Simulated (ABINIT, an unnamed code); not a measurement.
# CaC2 (C2/c): changed settings of a GW run in ABINIT

A base run on CaC2 (C2/c), then changed inputs.

Method: PBEsol and many-body steps on it, plane waves, in ABINIT 10.8.3.

Report form: the programs' logs are mostly left out.

## (1) Set-up

The structure is monoclinic, space group C2/c (No. 15). Conventional cell: a = 6.596 Å, b = 4.163 Å, c = 7.384 Å, α = 90.00°, β = 107.32°, γ = 90.00°. Nearest to Ca lie 8 C at 2.57 to 2.80 Å. C has 1 C at 1.25 Å and 4 Ca at 2.57 to 2.80 Å nearest. Farther neighbours are not listed.

Coordinates:

```cif
data_structure
_symmetry_space_group_name_H-M 'P 1'
_symmetry_Int_Tables_number 1
_cell_length_a 3.8997
_cell_length_b 3.8997
_cell_length_c 7.3841
_cell_angle_alpha 104.580
_cell_angle_beta 104.580
_cell_angle_gamma 64.513
_cell_volume 96.77
loop_
_atom_site_label
_atom_site_type_symbol
_atom_site_fract_x
_atom_site_fract_y
_atom_site_fract_z
_atom_site_occupancy
Ca1 Ca 0.17452 0.82548 0.75000 1
Ca2 Ca 0.82548 0.17452 0.25000 1
C3 C 0.42071 0.13967 0.56012 1
C4 C 0.86033 0.57929 0.93988 1
C5 C 0.13967 0.42071 0.06012 1
C6 C 0.57929 0.86033 0.43988 1
```

The cell and positions are those that the Materials Project relaxed with its own functionals (PBE, PBE+U or r2SCAN), kept fixed.

## (2) Screening, 4×4×2 mesh, 135 bands, screening to 141.5 eV

This step: ABINIT 10.8.3; RPA screening on PBEsol, plane waves, norm-conserving pseudopotentials.

The RPA dielectric matrix is built and inverted for each q.

run.abi reads:

```
acell 3*1.0 Angstrom
rprim 
  3.297827767800 -2.081286146600 0.000000000000
  3.297827767800 2.081286146600 0.000000000000
  -2.197991370000 0.000000000000 7.049379776000
ntypat 2
znucl 20 6
natom 6
typat 1 1 2 2 2 2
xred 
  0.174515950000 0.825484050000 0.750000000000
  0.825484050000 0.174515950000 0.250000000000
  0.420705100000 0.139672800000 0.560116910000
  0.860327200000 0.579294900000 0.939883090000
  0.139672800000 0.420705100000 0.060116910000
  0.579294900000 0.860327200000 0.439883090000
pp_dirpath "pseudos"
pseudos "Ca.upf, C.upf"
ecut 37
ngkpt 4 4 2
nshiftk 1
shiftk 0 0 0
kptopt 1
chksymbreak 0
istwfk *1
occopt 1
irdwfk 1
optdriver 3
nband 135
ecuteps 5.2
inclvkb 2
awtr 1
symchi 1
indata_prefix "in"
outdata_prefix "out"
tmpdata_prefix "tmp"
```

Command:

```sh
$ OMP_NUM_THREADS=1 mpirun -n 8 abinit run.abi > log
```

It took 73 s on 8 MPI ranks of Intel Xeon 6975P-C (Granite Rapids), shared host; peak memory 3.4 GiB.

Numbers from this step:

| Item | Value |
| --- | --- |
| ε∞ with local fields, on this mesh, along the program's q direction | 3.836 |
| the same without local fields | 4.648 |
| plasma frequency | 22.65 eV |
| plane waves in the screening matrix | 363 |

Local fields lower ε∞ by 17 %. On a Γ-centred mesh this coarse the value itself is usually too large, while a short band sum pulls it down.

## (3) Base

The self-energy is evaluated for the states that the input lists, and the levels follow from it, in one-shot runs by the linearised quasiparticle equation.

This step: G0W0 on PBEsol, plane waves, norm-conserving pseudopotentials.

Edit run.abi of step 2 so:

```diff
@@ -27,8 +27,19 @@
 irdwfk 1
-optdriver 3
+optdriver 4
 nband 135
+gwcalctyp 0
+ecutsigx 37
+symsigma 1
+nkptgw 3
+kptgw 
+  -0.2500000000 0.2500000000 0.0000000000
+  0.5000000000 0.5000000000 0.0000000000
+  0.0000000000 0.0000000000 0.0000000000
+bdgw 
+  17 20
+  17 20
+  17 20
 ecuteps 5.2
-inclvkb 2
-awtr 1
-symchi 1
+irdscr 1
+ppmodel 1
 indata_prefix "in"
```

The job ended after 18 s (8 MPI ranks; peak memory 3 GiB; 2.3 min of CPU time).

This step gave:

```yaml
g0w0_gap_on_the_points_computed: 3.787 eV
starting_gap_on_the_mesh: 1.892 eV
k_of_the_valence_top: -0.25, 0.25, 0
k_of_the_conduction_bottom: 0.5, 0.5, 0
z_at_the_valence_top: 0.777
z_at_the_conduction_bottom: 0.822
least_direct_g0w0_gap_on_the_computed_points: 4.640 eV
```

The gap on the mesh goes from 1.89 eV to 3.79 eV, a correction of +1.89 eV.

## (4) More bands than the file holds

Edit run.abi of step 3 so:

```diff
@@ -28,3 +28,3 @@
 optdriver 4
-nband 135
+nband 918
 gwcalctyp 0
```

It took 1.7 s on 8 MPI ranks; peak memory 0.06 GiB.

The run stopped with an error after 1.7 s.

The program's words: Number of bands stored WFK file is less than required. WFK mband: 336, self-energy nband: 918

The fault put into this input: more bands than the file holds.

## (5) Side by side

Times are wall times on 8 MPI ranks of Intel Xeon 6975P-C (Granite Rapids), shared host, good to a factor of about two. A run's time includes the screening step that it read.

| run | mesh | bands | screening cutoff (eV) | DFT gap (eV) | gap on the mesh (eV) | direct (eV) | ε∞ used | time |
| --- | --- | --- | --- | --- | --- | --- | --- | --- |
| base | 4×4×2 | 135 | 141.5 | 1.892 | 3.787 | 4.640 | 3.84 | 91 s |

## (6) What came out

| Item | Value |
| --- | --- |
| base | 3.787 eV |
| known limits | not at the basis limit; coarse k mesh |

**Reading.** Bands and cutoff are finite, so the gap is not at the basis limit. The miss can reach some tenths of an eV and take either sign; the mesh is an error of its own. In the G0W0 run levels were corrected at 3 k points alone, so a gap called «on the mesh» is the least over those, and an edge elsewhere would be missed. The 4×4×2 mesh is coarse for this cell, which bears on the long-range parts of exchange and screening.

[Paths, hosts, dates, memory and timing lines, banners, echoed tables and standing remarks are left out of the program output.]

[Logs are printed without paths, hosts, clocks, repeated set-up lines and the standing remarks that a program may print on its own settings, such as how far it seeks lower states.]

[Runs of the session that timed out or met a known fault of the program may be left out.]

[Hosts, paths, dates, database ids (printed as entryN), source tags and the programs' standing remarks are cut or masked in the printed files.]

[G0W0 gaps are taken among the corrected bands and points alone; a level outside them can change the order at an edge.]

[Where the unnamed code stands beside ABINIT at settings called matched, ABINIT's density can come from a denser mesh and the files from another edition; pairs whose starting gaps differed by over 0.03 eV were left out, so agreement reads better than it is.]
